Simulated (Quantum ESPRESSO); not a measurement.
# Angle-resolved view of the (100) face of fcc Al (6-atom slab), part 7 of 8

Wanted: the bands by layer, the work function or ionisation potential, and valence spectra of the (100) face of fcc Al (6-atom slab).

What experiments report for this system:
- Work function, clean Al(100): 4.41 eV (quoted literature experimental value). Quoted in “Microstructure, Corrosion and Mechanical Properties of TiC Particles/Al-5Mg Composite Fillers for Tungsten Arc Welding of 5083 Aluminum Alloy”, 2019, pmc:6766326.
- Band energy, surface-state band bottom at Gamma-bar, energy below Fermi level: 2.76 eV (angle-resolved UPS (He I); sputtered and annealed clean single-crystal surface; Band bottom from a parabolic fit to the photoemission dispersion; Table II credits the experimental values to ref. 10). Quoted in “Theoretical analysis of the electronic structure of the stable and metastable c(2x2) phases of Na on Al(001): Comparison with angle-resolved ultra-violet photoemission spectra”, 1998, arxiv:cond-mat/9808012.

Quantum ESPRESSO 7.5; DFT, PBEsol, plane waves, ultrasoft GBRV pseudopotentials, scalar-relativistic.

So far, work function, upper face (eV): step 5 (planar potential and vacuum level) 4.33.

## Step 7: Bands by layer (continued)

Peaks of A(k,E) at the labelled points: for each region the eleven nearest the zero at most, each over 6 % of that point's highest, and the highest may be left out; weight and spread sum the levels within three half widths or 0.3 eV, so near peaks share levels. Peaks of the spectral function, the first 40 of 101 rows:

```
point  weight on  E (eV)  A (1/eV)  weight near the peak  rms spread of levels (eV)
(½,0)      total   -2.76      6.61                     2                          0
(½,0)      total   -2.14     6.758                     2                          0
(½,0)      total   -1.42     7.218                     2                          0
(½,0)      total   -1.08     7.679                     4                      0.144
(½,0)      total    -0.8     7.351                     4                      0.144
(½,0)      total    0.28     9.013                     4                      0.068
(½,0)      total    0.36     9.003                     4                      0.068
(½,0)      total    1.76     6.952                     3                      0.111
(½,0)      total    1.98     4.277                     3                      0.111
(½,0)        top   -2.76     1.445                 0.425                          0
(½,0)        top   -2.14     2.726                 0.825                          0
(½,0)        top   -1.42     1.689                 0.436                          0
(½,0)        top   -1.08     2.568                  1.45                      0.143
(½,0)        top    -0.8     2.778                  1.45                      0.143
(½,0)        top    0.28     3.062                 1.378                      0.068
(½,0)        top    0.36     3.142                 1.378                      0.068
(½,0)        top    1.76     2.432                 1.074                      0.112
(½,0)        top    1.98     1.582                 1.074                      0.112
(½,0)     middle   -2.76     2.839                 0.881                          0
(½,0)     middle   -2.14     0.649                 0.158                          0
(½,0)     middle   -1.42     2.817                 0.821                          0
(½,0)     middle   -1.08     2.281                 0.836                      0.125
(½,0)     middle    -0.8     1.005                 0.836                      0.125
(½,0)     middle    0.38     2.228                 0.935                      0.067
(½,0)     middle    1.76     0.994                 0.477                      0.116
(½,0)     middle    1.98     0.802                 0.477                      0.116
    Γ      total   -5.86     3.187                     1                          0
    Γ      total   -3.68     3.206                     1                          0
    Γ      total   -2.16     3.205                     1                          0
    Γ      total     0.7     3.179                     1                          0
    Γ        top   -5.86     1.159                 0.364                          0
    Γ        top   -3.68     1.235                 0.385                          0
    Γ        top   -2.16     1.228                 0.383                          0
    Γ        top     0.7     1.169                 0.368                          0
    Γ     middle   -5.86     0.702                  0.22                          0
    Γ     middle   -3.68     0.569                 0.178                          0
    Γ     middle   -2.16     0.421                 0.131                          0
    Γ     middle     0.7     0.795                 0.251                          0
(0,½)      total   -6.48     6.484                     2                          0
(0,½)      total   -5.84      6.58                     2                          0
```

States with weight above 0.08 nearest the zero at (½,0) of the zone, within the window kept, -7.9 to 2.1 eV (levels that the program groups as degenerate share a row):

```
E (eV)  weight, total  weight, top  weight, middle
 -2.76           2.00         0.42            0.88
 -2.14           2.00         0.82            0.16
 -1.42           2.00         0.44            0.82
 -1.08           2.00         0.68            0.62
 -0.79           2.00         0.78            0.21
  0.25           2.00         0.66            0.39
  0.39           2.00         0.72            0.55
  1.76           2.00         0.69            0.27
  1.99           1.00         0.38            0.20
```

States with weight above 0.08 nearest the zero at Γ of the zone, within the window kept, -7.9 to 2.1 eV (levels that the program groups as degenerate share a row):

```
E (eV)  weight, total  weight, top  weight, middle
 -7.70           1.00         0.33            0.18
 -5.87           1.00         0.36            0.22
 -3.68           1.00         0.39            0.18
 -2.16           1.00         0.38            0.13
  0.69           1.00         0.37            0.25
```

States with weight above 0.08 nearest the zero at (0,½) of the zone, within the window kept, -7.9 to 2.1 eV (levels that the program groups as degenerate share a row):

```
E (eV)  weight, total  weight, top  weight, middle
 -6.49           2.00         0.43            0.86
 -5.84           2.00         0.82            0.15
 -4.72           2.00         0.68            0.61
 -3.34           2.00         0.67            0.35
 -1.54           2.00         0.72            0.46
  0.60           2.00         0.77            0.34
```

States with weight above 0.08 nearest the zero at (½,½) of the zone, within the window kept, -7.9 to 2.1 eV (levels that the program groups as degenerate share a row):

```
E (eV)  weight, total  weight, top  weight, middle
 -6.49           2.00         0.43            0.86
 -5.84           2.00         0.82            0.15
 -4.72           2.00         0.68            0.61
 -3.34           2.00         0.67            0.35
 -1.54           2.00         0.72            0.46
  0.60           2.00         0.77            0.34
```

## Step 8: Constant-energy maps: self-consistent run

Analysers record intensity over the zone at fixed energy, so the same weights are taken on a square grid of wave vectors.

scf.in reads:

```
&control
  calculation = 'scf'
  prefix = 'pes'
  outdir = './tmp'
  pseudo_dir = './pp'
  tprnfor = .true.
/
&system
  ibrav = 0
  nat = 6
  ntyp = 1
  ecutwfc = 40.0
  ecutrho = 200.0
  occupations = 'smearing'
  nbnd = 17
  smearing = 'fd'
  degauss = 0.00367
/
&electrons
  conv_thr = 6e-09
  mixing_beta = 0.3
  electron_maxstep = 120
  mixing_mode = 'local-TF'
/
ATOMIC_SPECIES
Al 26.9815 al_pbesol_v1.uspp.F.UPF
CELL_PARAMETERS angstrom
 2.863506460 0.000000000 0.000000000
 -2.863506460 2.863506460 0.000000000
 0.000000000 0.000000000 24.124022550
ATOMIC_POSITIONS crystal
Al 1.000000000 1.000000000 0.708739290
Al 1.000000000 0.500000000 0.624583020
Al 1.000000000 1.000000000 0.541966570
Al 1.000000000 0.500000000 0.458033430
Al 1.000000000 1.000000000 0.375416980
Al 1.000000000 0.500000000 0.291260710
K_POINTS automatic
18 18 1 0 0 0
```

Launch:

```
$ OMP_NUM_THREADS=1 mpirun -n 8 pw.x -nk 8 -in scf.in > scf.out
```

The program printed:

```text
[banner, memory and clock lines left out]
Program PWSCF v.7.5 starts

          URL

     Message from routine setup:
     using ibrav=0 with symmetry is DISCOURAGED, use correct ibrav instead

     G-vector sticks info

     bravais-lattice index     =            0
     lattice parameter (alat)  =       5.4112  a.u.
     unit-cell volume          =    1334.8813 (a.u.)^3
     number of atoms/cell      =            6
     number of atomic types    =            1
     number of electrons       =        18.00
     number of Kohn-Sham states=           17
     kinetic-energy cutoff     =      40.0000  Ry
     charge density cutoff     =     200.0000  Ry
     scf convergence threshold =      6.0E-09
     mixing beta               =       0.3000
     number of iterations used =            8  local-TF  mixing
     Exchange-correlation= SLA  PW   PSX  PSC
                           (   1   4  10   8   0   0   0)

     celldm(1)=   5.411243  celldm(2)=   0.000000  celldm(3)=   0.000000
     celldm(4)=   0.000000  celldm(5)=   0.000000  celldm(6)=   0.000000

     crystal axes: (cart. coord. in units of alat)
               a(1) = (   1.000000   0.000000   0.000000 )
               a(2) = (  -1.000000   1.000000   0.000000 )
               a(3) = (   0.000000   0.000000   8.424644 )

     reciprocal axes: (cart. coord. in units 2 pi/alat)
               b(1) = (  1.000000  1.000000 -0.000000 )
               b(2) = (  0.000000  1.000000  0.000000 )
               b(3) = (  0.000000 -0.000000  0.118699 )

     PseudoPot. # 1 for Al read from file:
     ./pp/al_pbesol_v1.uspp.F.UPF
     Pseudo is Ultrasoft + core correction, Zval =  3.0
     Generated by new atomic code, or converted to UPF format
     Using radial grid of  893 points,  3 beta functions with:
                l(1) =   0
                l(2) =   1
                l(3) =   2
     Q(r) pseudized with  8 coefficients,  rinner =    0.900   0.900   0.900
                                                       0.900   0.900

     atomic species   valence    mass     pseudopotential
     Al                3.00    26.98150     Al( 1.00)

     16 Sym. Ops., with inversion, found ( 8 have fractional translation)

   Cartesian axes

     site n.     atom                  positions (alat units)
         1        Al     tau(   1) = (   0.0000000   1.0000000   5.9708762  )
         2        Al     tau(   2) = (   0.5000000   0.5000000   5.2618896  )
         3        Al     tau(   3) = (   0.0000000   1.0000000   4.5658754  )
         4        Al     tau(   4) = (   0.5000000   0.5000000   3.8587686  )
         5        Al     tau(   5) = (   0.0000000   1.0000000   3.1627544  )
         6        Al     tau(   6) = (   0.5000000   0.5000000   2.4537678  )

     number of k points=    55  Fermi-Dirac smearing, width (Ry)=  0.0037
                       cart. coord. in units 2pi/alat
        k(    1) = (   0.0000000   0.0000000   0.0000000), wk =   0.0061728
        k(    2) = (   0.0000000   0.0555556   0.0000000), wk =   0.0246914
        k(    3) = (   0.0000000   0.1111111   0.0000000), wk =   0.0246914
        k(    4) = (   0.0000000   0.1666667   0.0000000), wk =   0.0246914
        k(    5) = (   0.0000000   0.2222222   0.0000000), wk =   0.0246914
        k(    6) = (   0.0000000   0.2777778   0.0000000), wk =   0.0246914
        k(    7) = (   0.0000000   0.3333333   0.0000000), wk =   0.0246914
        k(    8) = (   0.0000000   0.3888889   0.0000000), wk =   0.0246914
        k(    9) = (   0.0000000   0.4444444   0.0000000), wk =   0.0246914
        k(   10) = (   0.0000000  -0.5000000   0.0000000), wk =   0.0123457
        k(   11) = (   0.0555556   0.0555556   0.0000000), wk =   0.0246914
        k(   12) = (   0.0555556   0.1111111   0.0000000), wk =   0.0493827
        k(   13) = (   0.0555556   0.1666667   0.0000000), wk =   0.0493827
        k(   14) = (   0.0555556   0.2222222   0.0000000), wk =   0.0493827
        k(   15) = (   0.0555556   0.2777778   0.0000000), wk =   0.0493827
        k(   16) = (   0.0555556   0.3333333   0.0000000), wk =   0.0493827
[...]
k(   48) = (   0.3333333   0.4444444   0.0000000), wk =   0.0493827
        k(   49) = (   0.3333333   0.5000000   0.0000000), wk =   0.0246914
        k(   50) = (   0.3888889   0.3888889   0.0000000), wk =   0.0246914
        k(   51) = (   0.3888889   0.4444444   0.0000000), wk =   0.0493827
        k(   52) = (   0.3888889   0.5000000   0.0000000), wk =   0.0246914
        k(   53) = (   0.4444444   0.4444444   0.0000000), wk =   0.0246914
        k(   54) = (   0.4444444   0.5000000   0.0000000), wk =   0.0246914
        k(   55) = (  -0.5000000  -0.5000000   0.0000000), wk =   0.0061728

     Dense  grid:    63733 G-vectors     FFT dimensions: (  25,  36, 216)

     Smooth grid:    45595 G-vectors     FFT dimensions: (  24,  32, 192)

     Initial potential from superposition of free atoms

     starting charge      17.9859, renormalised to      18.0000

     negative rho (up, down):  1.056E-04 0.000E+00
     Starting wfcs are   24 randomized atomic wfcs

     per-process dynamical memory:    53.2 Mb

     Self-consistent Calculation

     iteration #  1     ecut=    40.00 Ry     beta= 0.30
     Davidson diagonalization with overlap
     ethr =  1.00E-02,  avg # of iterations =  3.5

     negative rho (up, down):  2.263E-06 0.000E+00

     total energy              =     -39.93289523 Ry
     estimated scf accuracy    <       0.58584024 Ry

     iteration #  2     ecut=    40.00 Ry     beta= 0.30
     Davidson diagonalization with overlap
     ethr =  3.25E-03,  avg # of iterations =  1.0

     total energy              =     -39.88718565 Ry
     estimated scf accuracy    <       0.34955686 Ry

     iteration #  3     ecut=    40.00 Ry     beta= 0.30
     Davidson diagonalization with overlap
     ethr =  1.94E-03,  avg # of iterations =  1.2

     total energy              =     -39.90582582 Ry
     estimated scf accuracy    <       0.01111734 Ry

     iteration #  4     ecut=    40.00 Ry     beta= 0.30
     Davidson diagonalization with overlap
     ethr =  6.18E-05,  avg # of iterations =  7.0

     negative rho (up, down):  3.598E-04 0.000E+00

     total energy              =     -39.90457127 Ry
     estimated scf accuracy    <       0.00838636 Ry

     iteration #  5     ecut=    40.00 Ry     beta= 0.30
     Davidson diagonalization with overlap
     ethr =  4.66E-05,  avg # of iterations =  2.2

     negative rho (up, down):  3.434E-04 0.000E+00

     total energy              =     -39.90449671 Ry
[...]
negative rho (up, down):  4.012E-03 0.000E+00

     total energy              =     -39.90371225 Ry
     estimated scf accuracy    <       0.00176613 Ry

     iteration #  8     ecut=    40.00 Ry     beta= 0.30
     Davidson diagonalization with overlap
     ethr =  9.81E-06,  avg # of iterations =  4.0

     negative rho (up, down):  3.436E-03 0.000E+00

     total energy              =     -39.90398392 Ry
     estimated scf accuracy    <       0.00026308 Ry

     iteration #  9     ecut=    40.00 Ry     beta= 0.30
     Davidson diagonalization with overlap
     ethr =  1.46E-06,  avg # of iterations =  4.4

     negative rho (up, down):  1.387E-03 0.000E+00

     total energy              =     -39.90400397 Ry
     estimated scf accuracy    <       0.00008071 Ry

     iteration # 10     ecut=    40.00 Ry     beta= 0.30
     Davidson diagonalization with overlap
     ethr =  4.48E-07,  avg # of iterations =  2.6

     negative rho (up, down):  2.661E-04 0.000E+00

     total energy              =     -39.90400836 Ry
     estimated scf accuracy    <       0.00009627 Ry

     iteration # 11     ecut=    40.00 Ry     beta= 0.30
     Davidson diagonalization with overlap
     ethr =  4.48E-07,  avg # of iterations =  3.7

     negative rho (up, down):  1.759E-04 0.000E+00

     total energy              =     -39.90401476 Ry
     estimated scf accuracy    <       0.00000139 Ry

     iteration # 12     ecut=    40.00 Ry     beta= 0.30
     Davidson diagonalization with overlap
     ethr =  7.72E-09,  avg # of iterations =  2.2

     negative rho (up, down):  1.314E-04 0.000E+00

     total energy              =     -39.90401715 Ry
     estimated scf accuracy    <       0.00000064 Ry

     iteration # 13     ecut=    40.00 Ry     beta= 0.30
     Davidson diagonalization with overlap
     ethr =  3.54E-09,  avg # of iterations =  3.5

     negative rho (up, down):  1.382E-04 0.000E+00

     total energy              =     -39.90401727 Ry
     estimated scf accuracy    <       0.00000005 Ry

     iteration # 14     ecut=    40.00 Ry     beta= 0.30
     Davidson diagonalization with overlap
     ethr =  2.67E-10,  avg # of iterations =  1.8

     negative rho (up, down):  1.379E-04 0.000E+00

     total energy              =     -39.90401733 Ry
     estimated scf accuracy    <       0.00000002 Ry

     iteration # 15     ecut=    40.00 Ry     beta= 0.30
     Davidson diagonalization with overlap
     ethr =  1.02E-10,  avg # of iterations =  2.0

     negative rho (up, down):  1.386E-04 0.000E+00

     End of self-consistent calculation

          k = 0.0000 0.0000 0.0000 (  5779 PWs)   bands (ev):

    -9.1152  -8.4459  -7.3093  -5.8804  -4.0466  -1.8622  -0.3398   2.5127
     4.5287   5.8596   6.1168   7.2952   7.4932   7.4932   7.8250   7.9140
     8.0730

          k = 0.0000 0.0556 0.0000 (  5767 PWs)   bands (ev):

    -9.0595  -8.3905  -7.2542  -5.8257  -3.9924  -1.8084  -0.2878   2.5636
     4.5793   5.9028   5.9791   6.1662   6.5841   7.5409   7.6111   7.8797
     7.9803

          k = 0.0000 0.1111 0.0000 (  5745 PWs)   bands (ev):

    -8.8927  -8.2242  -7.0889  -5.6617  -3.8300  -1.6473  -0.1320   2.7108
     4.4423   4.6881   5.0925   6.0432   6.1308   6.3428   7.4097   7.6839
     8.0427

          k = 0.0000 0.1667 0.0000 (  5751 PWs)   bands (ev):

    -8.6150  -7.9475  -6.8138  -5.3888  -3.5597  -1.3797   0.1270   2.7345
     3.1541   3.4959   4.5827   5.0266   5.9182   6.3571   6.6232   7.6264
     7.9223

          k = 0.0000 0.2222 0.0000 (  5735 PWs)   bands (ev):

    -8.2269  -7.5609  -6.4294  -5.0075  -3.1822  -1.0080   0.4876   1.4019
     2.0393   3.0898   3.4209   4.4599   5.4119   6.2190   6.7410   7.0028
     8.2561

          k = 0.0000 0.2778 0.0000 (  5715 PWs)   bands (ev):

    -7.7294  -7.0652  -5.9367  -4.5188  -2.6989  -0.5498   0.0345   0.6432
     0.9550   1.7363   3.1047   3.8352   4.8916   5.8592   7.0184   7.2332
     7.5475

          k = 0.0000 0.3333 0.0000 (  5719 PWs)   bands (ev):

    -7.1233  -6.4614  -5.3366  -3.9241  -2.1122  -1.3082  -0.6542   0.0422
     0.4633   1.4458   1.8891   3.5550   4.4653   5.6993   6.5478   7.2266
     8.1277

          k = 0.0000 0.3889 0.0000 (  5689 PWs)   bands (ev):

    -6.4101  -5.7511  -4.6309  -3.2272  -2.5177  -1.8799  -1.4103  -0.7790
     0.5948   0.7402   2.1995   2.4139   4.6008   5.0440   6.1324   7.1760
     8.7373

          k = 0.0000 0.4444 0.0000 (  5683 PWs)   bands (ev):

[...]
8.1766

          k = 0.0000-0.5000 0.0000 (  5698 PWs)   bands (ev):

[...]
8.9079

          k = 0.0556 0.0556 0.0000 (  5747 PWs)   bands (ev):

[...]
7.9624

          k = 0.0556 0.1111 0.0000 (  5750 PWs)   bands (ev):

[...]
7.3931

          k = 0.0556 0.1667 0.0000 (  5752 PWs)   bands (ev):

[...]
7.4312

          k = 0.0556 0.2222 0.0000 (  5730 PWs)   bands (ev):

[...]
7.1692

          k = 0.0556 0.2778 0.0000 (  5725 PWs)   bands (ev):

[...]
7.5873

          k = 0.0556 0.3333 0.0000 (  5710 PWs)   bands (ev):

[...]
8.1709

          k = 0.0556 0.3889 0.0000 (  5695 PWs)   bands (ev):

[...]
k = 0.3333 0.3889 0.0000 (  5686 PWs)   bands (ev):

[...]
k = 0.3333 0.4444 0.0000 (  5656 PWs)   bands (ev):

[...]
4.7634

          k = 0.3333 0.5000 0.0000 (  5678 PWs)   bands (ev):

[...]
4.8669

          k = 0.3889 0.3889 0.0000 (  5662 PWs)   bands (ev):

[...]
4.6244

          k = 0.3889 0.4444 0.0000 (  5662 PWs)   bands (ev):

[...]
4.2154

          k = 0.3889 0.5000 0.0000 (  5678 PWs)   bands (ev):

    -2.0962  -2.0962  -1.4595  -1.4595  -0.3637  -0.3637   0.9909   0.9909
     1.9589   1.9589   2.5306   2.5306   2.8149   2.8149   3.6983   3.6983
     4.8474

          k = 0.4444 0.4444 0.0000 (  5654 PWs)   bands (ev):

    -2.2015  -1.5635  -0.8405  -0.4779  -0.2194   0.4935   0.8476   0.9048
     1.1655   1.8513   2.1754   2.1871   2.6081   2.6481   3.4770   3.8183
     3.9150

          k = 0.4444 0.5000 0.0000 (  5640 PWs)   bands (ev):

    -1.3900  -1.3900  -0.7604  -0.7604   0.3185   0.3185   0.9426   0.9426
     1.5791   1.5791   1.6745   1.6745   2.7274   2.7274   3.4077   3.4077
     4.0879

          k =-0.5000-0.5000 0.0000 (  5624 PWs)   bands (ev):

    -0.9437  -0.9437  -0.3226  -0.3226   0.3976   0.3976   0.7446   0.7446
     1.0321   1.0321   2.0727   2.0727   2.2087   2.2087   3.5778   3.5778
     3.8128

     the Fermi energy is     1.8202 ev

!    total energy              =     -39.90401733 Ry
     estimated scf accuracy    <          2.6E-09 Ry
     smearing contrib. (-TS)   =      -0.00143349 Ry
     internal energy E=F+TS    =     -39.90258385 Ry

     The total energy is F=E-TS. E is the sum of the following terms:
     one-electron contribution =    -245.78824051 Ry
     hartree contribution      =     127.91152509 Ry
     xc contribution           =     -25.27846007 Ry
     ewald contribution        =     103.25259164 Ry

     convergence has been achieved in  15 iterations

     negative rho (up, down):  1.386E-04 0.000E+00

     Forces acting on atoms (cartesian axes, Ry/au):

     atom    1 type  1   force =     0.00000000    0.00000000   -0.00123998
     atom    2 type  1   force =     0.00000000    0.00000000    0.00101273
     atom    3 type  1   force =     0.00000000    0.00000000   -0.00404403
     atom    4 type  1   force =     0.00000000    0.00000000    0.00404403
     atom    5 type  1   force =     0.00000000    0.00000000   -0.00101273
     atom    6 type  1   force =     0.00000000   -0.00000000    0.00123998

     Total force =     0.006151     Total SCF correction =     0.000059

     XML data file, charge density, pseudopotentials, collected wavefunctions

                                        0.00s GPU  (     535 calls)
```

The job ended after 22 s (8 MPI ranks of Arm Neoverse V2, shared host; 2.9 min of CPU time).

(Part 7 of 8 ends here.)

[Logs are printed without paths, hosts, clocks, repeated set-up lines and the standing remarks that a program may print on its own settings, such as how far it seeks lower states.]

[Hosts, paths, dates, database ids (printed as entryN), source tags and the programs' standing remarks are cut or masked in the printed files.]

[Maps of the electrostatic potential energy from the unnamed code leave out the sawtooth potential of an applied field or a dipole correction, so their vacuum need not be flat; work functions include it.]
